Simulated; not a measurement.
**liquid aqueous ZnCl2 at 298 K (333 atoms): close-ups with forces and charges**

Density of this cell: 1.12 g/cm³. The cell holds 333 atoms: 109 O, 218 H, 2 Zn and 4 Cl. Cell: a = 14.933 Å, b = 14.933 Å, c = 14.933 Å, α = 90.0°, β = 90.0°, γ = 90.0°. 109 H2O, 2 Zn2+, 4 Cl- placed at random, at 1.11 g/cm³; overlaps pushed apart, then 10 ps at 398 K with divalent ions of Li, Roberts, Chakravorty and Merz (J. Chem. Theory Comput. 9, 2733 (2013)); Joung-Cheatham ions (J. Phys. Chem. B 112, 9020 (2008)); SPC/E water (Berendsen, Grigera and Straatsma, J. Phys. Chem. 91, 6269 (1987)). Snapshot after 20 ps at 298 K and fixed volume.

Computed with an electronic-structure code: Kohn-Sham DFT, PBE, PAW (set soft_2), plane waves; cutoff 420 eV, Γ point, fixed occupations. Geometry: the geometry as built.

The whole cell was solved; only parts of it are printed.

The surroundings of O118, which bears the longest force, nearest first, numbered as they follow in the input and with coordinates relative to it.

```tsv
atom	x	y	z	distance (Å)	bonds	Löwdin charge (e)	Fx	Fy	Fz (eV/Å)
O118	0.00	0.00	0.00	0.00	3	-0.74	-2.20	-2.14	1.96
H120	-0.90	-0.23	-0.36	1.00	1	0.39	0.49	-0.42	0.16
H119	0.36	-0.77	0.53	1.00	1	0.36	-0.55	0.65	-0.73
Zn329	1.09	1.20	-0.94	1.87	6	1.56	1.75	1.36	-0.40
H36	2.40	-0.83	-0.27	2.55	1	0.35	0.45	0.70	-0.67
H65	-1.21	2.13	-0.72	2.55	1	0.40	0.86	0.70	-0.21
O259	0.54	0.25	-2.54	2.60	3	-0.74	-1.22	-1.23	-2.25
O64	-0.29	2.48	-0.87	2.64	3	-0.74	-3.04	1.22	0.22
O34	2.54	-0.06	-0.88	2.69	3	-0.75	1.91	-1.33	0.11
O187	1.79	1.88	0.88	2.74	3	-0.73	0.60	1.10	1.51
O79	-2.43	-0.82	-1.20	2.83	2	-0.69	-0.58	-0.38	0.07
H261	-0.39	0.10	-2.89	2.91	1	0.40	1.28	0.43	0.07
H189	2.21	1.21	1.49	2.93	1	0.39	-0.19	0.47	0.11
Cl333	1.82	-2.23	0.83	3.00	0	-0.43	-0.09	-1.18	0.17
H23	0.13	-2.21	2.13	3.07	1	0.36	-0.74	-0.02	0.43
H81	-3.18	-0.94	-0.55	3.36	1	0.41	0.72	-0.34	-1.04
H302	2.36	-0.93	2.31	3.43	1	0.35	0.85	0.71	0.56
H86	-1.70	-0.81	2.88	3.44	1	0.37	-0.29	0.76	0.32
H260	1.20	0.03	-3.25	3.47	1	0.39	-0.59	0.19	0.07
H188	1.71	2.76	1.35	3.52	1	0.38	0.10	-1.22	-0.42
H80	-2.55	-1.45	-1.96	3.53	1	0.42	-0.02	0.60	1.08
O22	-0.57	-2.04	2.82	3.53	2	-0.64	-0.19	-0.49	-0.38
H66	-0.28	3.47	-0.72	3.55	1	0.40	0.14	-0.20	-0.10
H35	3.52	0.07	-1.04	3.67	1	0.40	-0.47	0.08	-0.17
H63	-2.88	1.33	2.17	3.84	1	0.39	0.53	0.39	-0.23
O85	-2.19	0.01	3.19	3.86	2	-0.72	-0.52	-0.14	0.01
O301	2.62	-0.13	2.85	3.87	2	-0.70	0.21	0.12	-0.12
O178	2.16	2.56	-2.06	3.93	3	-0.74	0.77	0.32	-1.09
H62	-2.34	2.76	1.61	3.96	1	0.40	-0.84	-0.92	0.23
O61	-3.09	2.10	1.57	4.05	2	-0.72	0.42	0.47	-0.05
H24	-1.22	-2.80	2.82	4.16	1	0.37	0.95	0.24	-0.15
O19	-3.24	1.94	-2.03	4.29	2	-0.67	-0.67	0.47	0.51
H20	-3.83	1.19	-1.72	4.36	1	0.41	0.50	1.16	-0.21
H95	-0.23	2.64	3.49	4.39	1	0.40	0.20	-0.49	0.91
```

The column of bonds counts only the pairs H-O within 1.21 Å, O-Zn within 2.48 Å; other neighbours, such as metal atoms beside each other in a compound, aren't counted, and periodic images can show an atom twice.

A closer look about Zn328, one of the 2 Zn atoms: 36 atoms, nearest first, numbered in the order of the input, with positions taken from that point.

```tsv
atom	x	y	z	distance (Å)	bonds	Löwdin charge (e)	Fx	Fy	Fz (eV/Å)
Zn328	0.00	0.00	0.00	0.00	6	1.55	0.98	0.60	1.04
O49	-1.03	-1.55	-0.34	1.89	3	-0.75	-1.49	-2.60	-0.50
O298	-1.62	1.02	0.10	1.92	3	-0.76	-1.59	1.25	0.71
O235	0.07	0.14	-1.97	1.98	3	-0.74	0.06	0.11	-2.29
O70	1.73	-1.02	0.01	2.01	3	-0.74	1.35	-0.83	-0.08
O100	-0.04	-0.33	1.99	2.02	3	-0.76	0.32	-0.01	1.84
O163	1.02	1.76	0.10	2.04	3	-0.73	0.78	1.47	0.27
H237	-0.18	-0.72	-2.42	2.53	1	0.39	0.24	0.63	-0.04
H300	-2.14	1.15	-0.74	2.54	1	0.38	-0.34	0.33	0.28
H50	-0.74	-2.44	0.01	2.55	1	0.39	-0.11	0.35	-0.19
H72	2.13	-1.20	-0.89	2.60	1	0.38	0.04	0.30	0.61
H51	-1.83	-1.67	-0.93	2.65	1	0.40	0.57	-0.12	0.35
H164	0.53	2.62	0.23	2.68	1	0.41	0.69	-0.63	0.09
H101	0.50	0.22	2.62	2.68	1	0.39	-0.64	-0.35	-0.31
H299	-2.18	1.30	0.88	2.68	1	0.40	0.25	-0.37	-0.84
H102	-0.50	-1.06	2.50	2.76	1	0.40	0.08	0.22	-0.62
H165	1.99	1.89	0.32	2.76	1	0.40	-0.96	0.03	-0.04
H236	0.35	0.80	-2.66	2.80	1	0.39	-0.41	-0.46	0.66
H71	2.34	-1.37	0.72	2.80	1	0.36	-0.57	0.43	-0.61
H182	1.82	-1.31	-3.06	3.80	1	0.39	0.61	-0.24	0.16
O181	2.64	-1.33	-2.48	3.86	2	-0.64	0.51	0.37	-0.93
O13	0.20	-4.03	0.27	4.04	2	-0.69	0.06	0.09	-0.42
H15	0.54	-3.96	-0.66	4.05	1	0.38	0.41	-0.15	1.48
O148	-1.61	-2.55	2.73	4.07	2	-0.73	0.03	-0.11	0.55
H138	2.56	1.41	2.88	4.10	1	0.38	0.29	-0.38	-0.09
O91	-3.24	1.79	-1.84	4.13	2	-0.71	-0.44	-0.43	-0.20
O94	0.22	-2.14	-3.64	4.23	2	-0.68	-0.46	0.09	-0.57
O142	1.14	1.46	3.81	4.24	2	-0.66	-0.02	0.12	0.40
O136	3.34	1.35	2.26	4.25	2	-0.71	0.56	-0.27	0.03
O256	-2.89	-2.13	-2.41	4.32	2	-0.69	-0.55	0.18	-0.64
H14	0.97	-4.12	0.90	4.33	1	0.38	-0.60	0.02	-0.91
H149	-2.10	-3.19	2.15	4.38	1	0.39	0.08	0.48	0.53
H108	2.96	3.03	-1.22	4.40	1	0.38	0.75	0.45	0.78
H93	-3.28	2.66	-1.35	4.44	1	0.38	-0.02	0.02	-0.12
H194	2.55	-3.07	-1.96	4.44	1	0.38	0.47	-0.54	0.57
H137	3.78	0.46	2.36	4.48	1	0.37	-0.84	0.90	0.13
```

The column of bonds counts only the pairs H-O within 1.21 Å, O-Zn within 2.48 Å; other neighbours, such as metal atoms beside each other in a compound, aren't counted, and periodic images can show an atom twice.

The surroundings of O13, picked at random, nearest first, numbered as they follow in the input and with coordinates relative to it.

```tsv
atom	x	y	z	distance (Å)	bonds	Löwdin charge (e)	Fx	Fy	Fz (eV/Å)
O13	0.00	0.00	0.00	0.00	2	-0.69	0.06	0.09	-0.42
H15	0.35	0.07	-0.94	1.00	1	0.38	0.41	-0.15	1.48
H14	0.77	-0.09	0.63	1.00	1	0.38	-0.60	0.02	-0.91
H50	-0.94	1.58	-0.26	1.86	1	0.39	-0.11	0.35	-0.19
H59	-1.29	-1.19	-1.80	2.52	1	0.39	-0.66	-0.61	-0.10
H200	-2.66	-0.90	0.19	2.81	1	0.39	-0.50	0.20	0.11
O49	-1.23	2.47	-0.61	2.83	3	-0.75	-1.49	-2.60	-0.50
O193	2.33	0.11	-1.70	2.88	2	-0.72	-0.08	-0.02	-0.19
O262	2.05	-0.44	2.00	2.90	2	-0.67	0.09	-0.38	-0.15
O58	-2.08	-1.62	-1.35	2.96	2	-0.66	-0.01	-0.02	-0.18
H263	2.47	0.43	1.74	3.05	1	0.36	0.22	-0.70	0.53
H149	-2.30	0.84	1.88	3.09	1	0.39	0.08	0.48	0.53
H285	0.95	-0.92	-2.84	3.13	1	0.39	-0.82	-0.09	-0.49
H195	3.03	0.14	-0.99	3.19	1	0.38	-0.31	0.18	-0.97
O283	0.00	-0.99	-3.12	3.27	2	-0.68	0.82	0.22	-0.02
O199	-3.05	-0.56	1.04	3.28	2	-0.68	-0.55	-0.08	-0.16
H306	-1.39	-2.97	-0.35	3.30	1	0.39	0.57	-0.29	-0.27
H51	-2.03	2.36	-1.20	3.33	1	0.40	0.57	-0.12	0.35
H194	2.35	0.96	-2.23	3.38	1	0.38	0.47	-0.54	0.57
O70	1.53	3.01	-0.26	3.38	3	-0.74	1.35	-0.83	-0.08
O148	-1.81	1.48	2.46	3.39	2	-0.73	0.03	-0.11	0.55
H71	2.14	2.66	0.45	3.45	1	0.36	-0.57	0.43	-0.61
H269	-2.02	-1.71	2.21	3.45	1	0.39	-0.28	-1.04	-0.30
H212	1.85	-2.89	0.77	3.51	1	0.41	0.41	-1.29	-0.29
H72	1.93	2.83	-1.16	3.62	1	0.38	0.04	0.30	0.61
H260	0.99	-0.35	3.48	3.63	1	0.39	-0.59	0.19	0.07
H264	2.77	-1.13	2.12	3.66	1	0.39	-0.05	0.90	-0.15
H305	0.04	-3.76	-0.26	3.77	1	0.37	-1.11	0.54	0.41
H102	-0.70	2.97	2.23	3.78	1	0.40	0.08	0.22	-0.62
O304	-0.90	-3.73	0.08	3.84	2	-0.71	0.53	0.01	-0.02
H261	-0.60	-0.28	3.84	3.90	1	0.40	1.28	0.43	0.07
H96	-0.27	0.94	-3.78	3.90	1	0.40	0.26	0.62	-0.29
H60	-2.68	-2.02	-2.04	3.93	1	0.38	0.51	0.21	0.53
H270	-1.38	-3.19	1.98	3.99	1	0.40	-0.41	0.91	0.08
Zn328	-0.20	4.03	-0.27	4.04	6	1.55	0.98	0.60	1.04
O100	-0.24	3.70	1.72	4.08	3	-0.76	0.32	-0.01	1.84
O268	-1.95	-2.63	2.58	4.17	2	-0.70	0.58	0.01	0.18
O259	0.33	-0.13	4.19	4.21	3	-0.74	-1.22	-1.23	-2.25
H201	-4.04	-0.72	1.04	4.23	1	0.39	1.11	0.00	0.09
H284	-0.07	-1.55	-3.94	4.24	1	0.39	0.10	0.37	0.79
O211	1.99	-3.76	0.29	4.26	2	-0.68	0.23	0.05	0.71
H237	-0.38	3.31	-2.69	4.28	1	0.39	0.24	0.63	-0.04
H150	-2.28	1.57	3.34	4.34	1	0.38	-0.08	-0.35	-1.00
O94	0.02	1.89	-3.91	4.34	2	-0.68	-0.46	0.09	-0.57
H146	1.26	-3.51	-2.49	4.48	1	0.39	-0.20	-0.40	-0.59
O256	-3.09	1.90	-2.68	4.51	2	-0.69	-0.55	0.18	-0.64
```

The column of bonds counts only the pairs H-O within 1.21 Å, O-Zn within 2.48 Å; other neighbours, such as metal atoms beside each other in a compound, aren't counted, and periodic images can show an atom twice.

Neighbours are counted within 1.21 Å (H-O), 2.48 Å (O-Zn).

Length of the force by element and coordination:

```tsv
element	coordination	atoms	mean length of the force (eV/Å)	spread	least	most
Cl	all	4	0.608	0.340	0.403	1.20
H	all	218	0.916	0.299	0.122	1.79
O	all	109	0.842	0.639	0.180	3.64
O	2	97	0.657	0.300	0.180	2.11
O	3	12	2.34	0.686	1.37	3.64
Zn	all	2	1.90	0.353	1.55	2.26
```

Löwdin charges by element and coordination (they lack the spilled electrons, 0.029 e an atom on average):

```tsv
element	coordination	atoms	mean charge (e)	spread	least	most
Cl	all	4	-0.486	0.0433	-0.548	-0.429
H	all	218	0.387	0.0132	0.345	0.418
O	all	109	-0.696	0.0307	-0.763	-0.628
O	2	97	-0.690	0.0269	-0.743	-0.628
O	3	12	-0.744	0.0099	-0.763	-0.728
Zn	all	2	1.56	0.003	1.55	1.56
```

The force components of 0.58 eV/Å r.m.s. hold both thermal displacement and the mismatch between the potential that made the cell and DFT, above all in bond lengths inside molecules. The network of contacts between molecules at the start is that of the classical potential that made the cell, and needn't be the one that DFT or experiment would give. The functional has no dispersion term, which matters for the binding between molecules or layers. The density was typed from a rule of thumb and may lie off the real one at this temperature. Only the Γ point is sampled, in a cell whose shortest periodic width is 15 Å. The Löwdin charges lack the electrons that the projection spills, 0.029 e an atom on average.

Run time: 58 s on 16 threads of Arm Neoverse V1, shared host (SCF and DOS, PBE, Zn2H218Cl4O109, 333 atoms, k-mesh 1×1×1, cutoff 420 eV).

[Logs are printed without paths, hosts, clocks, repeated set-up lines and the standing remarks that a program may print on its own settings, such as how far it seeks lower states.]

[Hosts, paths, dates, database ids (printed as entryN), source tags and the programs' standing remarks are cut or masked in the printed files.]
